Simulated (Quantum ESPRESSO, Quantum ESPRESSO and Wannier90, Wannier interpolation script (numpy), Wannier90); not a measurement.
**Strain and the Hall conductivities of Rh**

Aim: follow the Hall conductivities of Rh as the cell is strained.

Main program and level: Quantum ESPRESSO and Wannier90; PBE, plane waves, spinors with spin–orbit coupling; Wannier interpolation.

This is a report of a sequence of runs, with most program output left out.

The database entry behind the starting cell differs from later determinations by our own check (an axis about 0.2 % short against later determinations), so it need not match the best structure at ambient conditions.

## (1) Starting point

It takes space group Fm-3m (No. 225, cubic). Conventional cell: a = 3.796 Å, b = 3.796 Å, c = 3.796 Å, α = 90.00°, β = 90.00°, γ = 90.00°. Nearest to Rh lie 12 Rh at 2.68 Å.

The cell is taken from the Crystallography Open Database. 

## (2) SCF on spinors, Quantum ESPRESSO

A spin Hall current needs spin–orbit coupling here, so the states are spinors from the start. The run fixes the density and the energy scale for the windows of the Wannier step.

Contents of scf.in:

```
&control
  calculation = 'scf', prefix = 'w', outdir = './tmp', pseudo_dir = './pseudo'
/
&system
  ibrav = 0, nat = 1, ntyp = 1
  ecutwfc = 75
  occupations = 'smearing', smearing = 'fd', degauss = 0.003675
  nbnd = 29
  noncolin = .true., lspinorb = .true.
/
&electrons
  conv_thr = 1e-09, mixing_beta = 0.4, mixing_mode = 'plain', electron_maxstep = 100
/
CELL_PARAMETERS angstrom
 0.00000000 1.89785000 1.89785000
 1.89785000 0.00000000 1.89785000
 1.89785000 1.89785000 0.00000000
ATOMIC_SPECIES
 Rh 1.0 Rh.upf
ATOMIC_POSITIONS crystal
 Rh 0.00000000 0.00000000 0.00000000
K_POINTS automatic
 9 9 9 0 0 0
```

Run with:

```bash
$ OMP_NUM_THREADS=1 mpirun -n 8 pw.x -nk 8 -in scf.in > scf.out
```

The job ended after 4.5 s (8 MPI ranks of Intel Xeon at 2.60GHz (Ice Lake), shared host).

Numbers from this step:

```
Fermi energy : 22.79 eV
```

The run, held to time reversal, converged; its Fermi energy lies at 22.79 eV on this program's zero.

## (3) States on the Wannier mesh

This interface needs every point of a uniform mesh, without symmetry, and many empty states for the outer window.

Contents of nscf.in:

```
&control
  calculation = 'nscf', prefix = 'w', outdir = './tmp', pseudo_dir = './pseudo', verbosity = 'low'
/
&system
  ibrav = 0, nat = 1, ntyp = 1
  ecutwfc = 75
  occupations = 'smearing', smearing = 'fd', degauss = 0.003675
  nbnd = 46
  noncolin = .true., lspinorb = .true.
  nosym = .true., noinv = .true.
/
&electrons
  conv_thr = 1e-09, mixing_beta = 0.4, mixing_mode = 'plain', electron_maxstep = 100, diago_full_acc = .true.
/
CELL_PARAMETERS angstrom
 0.00000000 1.89785000 1.89785000
 1.89785000 0.00000000 1.89785000
 1.89785000 1.89785000 0.00000000
ATOMIC_SPECIES
 Rh 1.0 Rh.upf
ATOMIC_POSITIONS crystal
 Rh 0.00000000 0.00000000 0.00000000
K_POINTS crystal
216
 0.0000000000 0.0000000000 0.0000000000 0.00462963
 0.0000000000 0.0000000000 0.1666666667 0.00462963
 0.0000000000 0.0000000000 0.3333333333 0.00462963
 ... (the rest of the uniform mesh)
```

Run with:

```bash
$ OMP_NUM_THREADS=1 mpirun -n 8 pw.x -nk 8 -in nscf.in > nscf.out
```

Wall time 26 s (8 MPI ranks).

## (4) The interface to Wannier90

Overlaps between neighbouring points give spreads and the position operator; the spin matrices serve the spin current.

Contents of pw2wan.in:

```
&inputpp
  outdir = './tmp', prefix = 'w', seedname = 'w'
  write_mmn = .true., write_amn = .true., write_spn = .true., spn_formatted = .true.
/
```

Run with:

```bash
$ OMP_NUM_THREADS=1 mpirun -n 8 pw2wannier90.x -in pw2wan.in > pw2wannier90.out
```

Wall time 13 s (8 MPI ranks); 99 s of CPU time.

## (5) Wannier90

The subspace is chosen for smoothness across the zone with the frozen states kept; with no localisation steps the functions are the projections of the trial orbitals on that subspace.

Contents of w.win:

```
num_wann = 18
num_bands = 38
exclude_bands = 1-8
dis_win_max = 65.16
dis_froz_max = 25.79
dis_num_iter = 100
dis_conv_tol = 1e-7
dis_mix_ratio = 0.8
num_iter = 0
conv_tol = 1e-6
conv_window = 4
num_print_cycles = 50
guiding_centres = true
spinors = true
spn_formatted = true
write_u_matrices = true
begin projections
f=0.000000,0.000000,0.000000:s;p;d
end projections
begin unit_cell_cart
ang
 0.00000000 1.89785000 1.89785000
 1.89785000 0.00000000 1.89785000
 1.89785000 1.89785000 0.00000000
end unit_cell_cart
begin atoms_frac
Rh 0.00000000 0.00000000 0.00000000
end atoms_frac
mp_grid = 6 6 6
begin kpoints
 0.0000000000 0.0000000000 0.0000000000
 0.0000000000 0.0000000000 0.1666666667
 0.0000000000 0.0000000000 0.3333333333
 ... (the rest of the uniform mesh)
end kpoints
```

Run with:

```bash
$ OMP_NUM_THREADS=1 mpirun -n 8 wannier90.x w > wannier90.out
```

Numbers from this step:

```
gauge-invariant spread : 14.16 Å²
diagonal spread        : 9.67e-4 Å²
off-diagonal spread    : 10.80 Å²
total spread           : 24.96 Å²
```

Interpolated by postw90 (geninterp) along a path through the zone, the model misses the run's bands near the Fermi energy by 22 meV r.m.s. (157 meV at most).

## (6) Sums over the zone

The spin Berry curvature peaks sharply where spin–orbit coupling splits states near the Fermi energy, so the sum is repeated on finer meshes, and a temperature smooths the occupation step.

A script takes Wannier90's subspace and gauge as they are, with no iterations of its own, and reads the exact spin matrices. Pairs of states closer than 0.02 eV are damped in the spin and orbital sums (the key broadening serves the optics alone). Meshes are rounded to multiples of the Wannier mesh, and the results are averaged over the point group, which imposes its zeros and equalities. 

Contents of berry.in:

```
seed = w
model = wannier90
reduce_mesh = true
fermi_energy = 22.79232
temperature = 300
threads = 8
electrons = 9
meshes = 42 42 42  96 96 96  144 144 144
outer_window = 14.64 65.16
frozen_window = 14.64 25.79
broadening = 0.2
```

Run with:

```bash
$ python berry.py berry.in
```

Elapsed: 20 s, on 8 threads; peak memory 0.27 GiB; 2.3 min of CPU time.

Counting electrons on the dense mesh moves the Fermi energy by +56 meV from the typed one; the mesh and smearing of the self-consistent run and the miss of the model all enter. All sums of the script use the moved value.

The model follows the run's bands within 1.5 eV of the Fermi energy to 22 meV r.m.s. and 157 meV at worst, inside the 50 and 400 meV that were set as limits.

On the meshes from coarse to fine the spin Hall component z:xy at 300 K reads 975, 981 and 980 (hbar/e) S/cm. The last step changes it by under 1 %, so at the Fermi energy the sum has settled for this model.

T = 300 K, mesh [144, 144, 144]. Table of spin Hall conductivity, z:xy = x:yz = y:zx by shift of the Fermi energy, zero at the neutral filling:

```csv
shift of the Fermi energy (eV),"spin Hall conductivity, z:xy = x:yz = y:zx ((hbar/e) S/cm)"
-1.50,-181
-1.35,-135
-1.20,-170
-1.05,-286
-0.95,-124
-0.80,21
-0.65,137
-0.50,253
-0.35,366
-0.20,552
-0.05,850
0.00,980
0.05,1118
0.20,1449
0.35,1400
0.50,1372
0.65,1095
0.80,814
0.95,557
1.05,402
1.20,300
1.35,254
1.50,220
```

## (7) SCF on spinors, Quantum ESPRESSO

The cell is changed (volume strain -0.060, counted from the unstrained cell), and the chain is run anew.

The cell differs from the one that the last finished run ended in (a 2.684 → 2.629 Å, b 2.684 → 2.629 Å, c 2.684 → 2.629 Å).

scf.in: that of step 2 with these lines changed.

```diff
@@ -14,5 +14,5 @@
 CELL_PARAMETERS angstrom
- 0.00000000 1.89785000 1.89785000
- 1.89785000 0.00000000 1.89785000
- 1.89785000 1.89785000 0.00000000
+ 0.00000000 1.85910750 1.85910750
+ 1.85910750 0.00000000 1.85910750
+ 1.85910750 1.85910750 0.00000000
 ATOMIC_SPECIES
@@ -22,2 +22,2 @@
 K_POINTS automatic
- 9 9 9 0 0 0
+ 10 10 10 0 0 0
```

Run with:

```bash
$ OMP_NUM_THREADS=1 mpirun -n 8 pw.x -nk 8 -in scf.in > scf.out
```

Run time: 4.6 s. Hardware: 8 MPI ranks; 35 s of CPU time.

Read from the output:

- Fermi energy: 24.76 eV

The run, held to time reversal, converged; its Fermi energy lies at 24.76 eV on this program's zero.

## (8) Wannier90

Wannier90 is run for this member, with no localisation steps.

w.win: that of step 5 with these lines changed.

```diff
@@ -3,4 +3,4 @@
 exclude_bands = 1-8
-dis_win_max = 65.16
-dis_froz_max = 25.79
+dis_win_max = 68.75
+dis_froz_max = 27.76
 dis_num_iter = 100
@@ -21,5 +21,5 @@
 ang
- 0.00000000 1.89785000 1.89785000
- 1.89785000 0.00000000 1.89785000
- 1.89785000 1.89785000 0.00000000
+ 0.00000000 1.85910750 1.85910750
+ 1.85910750 0.00000000 1.85910750
+ 1.85910750 1.85910750 0.00000000
 end unit_cell_cart
```

Run with:

```bash
$ OMP_NUM_THREADS=1 mpirun -n 8 wannier90.x w > wannier90.out
```

This step gave:

```yaml
gauge_invariant_spread: 13.93 Å²
diagonal_spread: 0.001336 Å²
off_diagonal_spread: 10.70 Å²
total_spread: 24.64 Å²
```

Interpolated by postw90 (geninterp) along a path through the zone, the model misses the run's bands near the Fermi energy by 33 meV r.m.s. (338 meV at most).

## (9) Berry-phase sums

The same sums are made on Wannier90's model.

Contents of berry.in:

```
seed = w
model = wannier90
reduce_mesh = true
fermi_energy = 24.75690
temperature = 300
threads = 8
electrons = 9
meshes = 48 48 48  96 96 96  144 144 144
outer_window = 16.05 68.75
frozen_window = 16.05 27.76
broadening = 0.2
```

Run with:

```bash
$ python berry.py berry.in
```

Wall time 23 s (8 threads); peak memory 0.26 GiB; 2.7 min of CPU time.

Counting electrons on the dense mesh moves the Fermi energy by -40 meV from the typed one; the mesh and smearing of the self-consistent run and the miss of the model all enter. All sums of the script use the moved value.

The model follows the run's bands within 1.5 eV of the Fermi energy to 33 meV r.m.s. and 338 meV at worst, inside the 50 and 400 meV that were set as limits.

On the meshes from coarse to fine the spin Hall component z:xy at 300 K reads 894, 896 and 895 (hbar/e) S/cm. The last step changes it by under 1 %, so at the Fermi energy the sum has settled for this model.

## (10) The other members

The remaining members follow the same steps, on meshes that follow the cell. Their meshes and the values on the three meshes of the zone sum are listed; a run whose values don't stand shows the reason.

```csv
run,SCF mesh,Wannier mesh,finest sum,spin Hall value on the three meshes
volume strain -0.030,10×10×10,6×6×6,144×144×144,"935, 935, 935"
volume strain +0.030,9×9×9,6×6×6,144×144×144,"1012, 1016, 1016"
volume strain +0.060,9×9×9,6×6×6,138×138×138,"1048, 1051, 1052"
```

## (11) Trends

```csv
run,spin Hall conductivity ((hbar/e) S/cm),"miss along the path near the Fermi energy, r.m.s. (eV)"
unstrained,980,0.0216
volume strain -0.060,895,0.0327
volume strain -0.030,935,0.0317
volume strain +0.030,1016,0.0201
volume strain +0.060,1052,0.0288
```

The runs together, line z:xy. The spin Hall conductivity, z:xy by shift of the Fermi energy, zero at the neutral filling; values in (hbar/e) S/cm:

```csv
shift of the Fermi energy (eV),unstrained,volume strain -0.060,volume strain -0.030,volume strain +0.030,volume strain +0.060
-1.50,-181,-135,-153,-220,-273
-1.40,-146,-130,-131,-170,-202
-1.25,-138,-249,-172,-131,-140
-1.15,-229,-300,-289,-166,-136
-1.00,-211,-81.7,-136,-279,-276
-0.90,-64.2,-5.3,-33.1,-112,-180
-0.80,21,60.3,41.1,-2.7,-31.4
-0.65,137,156,146,123,109
-0.55,214,221,216,207,199
-0.40,328,310,318,331,336
-0.30,416,397,404,423,429
-0.20,552,517,533,565,577
-0.05,850,778,811,880,909
0.00,980,895,935,1016,1052
0.05,1118,1020,1067,1159,1199
0.20,1449,1387,1420,1474,1497
0.30,1440,1442,1443,1455,1474
0.40,1373,1343,1350,1414,1445
0.55,1329,1310,1340,1279,1189
0.65,1095,1282,1237,1002,928
0.80,814,984,894,740,664
0.90,642,802,717,565,489
1.00,474,641,551,406,360
1.15,320,412,349,303,288
1.25,283,323,298,270,257
1.40,242,271,254,231,222
1.50,220,247,230,211,202
```

The three components z:xy, x:yz and y:zx, in (ħ/e) S/cm:

```csv
run,z:xy,x:yz,y:zx
unstrained,980,980,980
volume strain -0.060,895,895,895
volume strain -0.030,935,935,935
volume strain +0.030,1016,1016,1016
volume strain +0.060,1052,1052,1052
```

## (12) A law for the trend

If no state crosses the Fermi energy abruptly, the value should move smoothly with the strain ε, and a parabola σ = c0 + c1 ε + c2 ε² should hold the slope and its change. Runs flagged as in doubt, or whose last mesh step exceeds 10 %, are not used. The run “volume strain +0.030” is left out of the fit.

```csv
ε,computed ((hbar/e) S/cm),fit,residual
-0.060,895,894,1
-0.030,935,937,-2
0.000,980,978,2
0.060,1052,1052,0
```

Least squares gives c0 = 978.2, c1 = 1318 and c2 = -1389 (hbar/e) S/cm, with an r.m.s. residual of 1.6. At ε = 0.030 the fit gives (978.2) + (1318) × (0.030) + (-1389) × (0.030)² = 1016, and the run left out has 1016.

## (13) Summary of results

```
spin Hall conductivity z:xy, unstrained           : 980 (hbar/e) S/cm
spin Hall conductivity z:xy, volume strain -0.060 : 895 (hbar/e) S/cm
spin Hall conductivity z:xy, volume strain -0.030 : 935 (hbar/e) S/cm
spin Hall conductivity z:xy, volume strain +0.030 : 1016 (hbar/e) S/cm
spin Hall conductivity z:xy, volume strain +0.060 : 1052 (hbar/e) S/cm
```

**Reading.** The three components, equal by symmetry, span 895 to 1052 (ħ/e) S/cm over the 5 runs whose values stand. The fit misses the run left out by 0 (hbar/e) S/cm, against a spread of 157 over the series. All runs share the errors of the recipe, which such a test can't show. Only the intrinsic part is computed; wherever there are carriers, scattering adds side-jump and skew parts of either sign.

[Logs and program files are shortened in this print: banners, set-up blocks, solver, clock and traceback lines can be left out without a mark of their own.]

[Logs are printed without paths, hosts, clocks, repeated set-up lines and the standing remarks that a program may print on its own settings, such as how far it seeks lower states.]

[Hosts, paths, dates, database ids (printed as entryN), source tags and the programs' standing remarks are cut or masked in the printed files.]

[Where a cell is said to come from a database of computed structures, the database is the Materials Project.]

[Lattice constants of own cells that a recipe calls measured were typed without a cited source.]

[This study's Quantum ESPRESSO runs used version 7.5.]
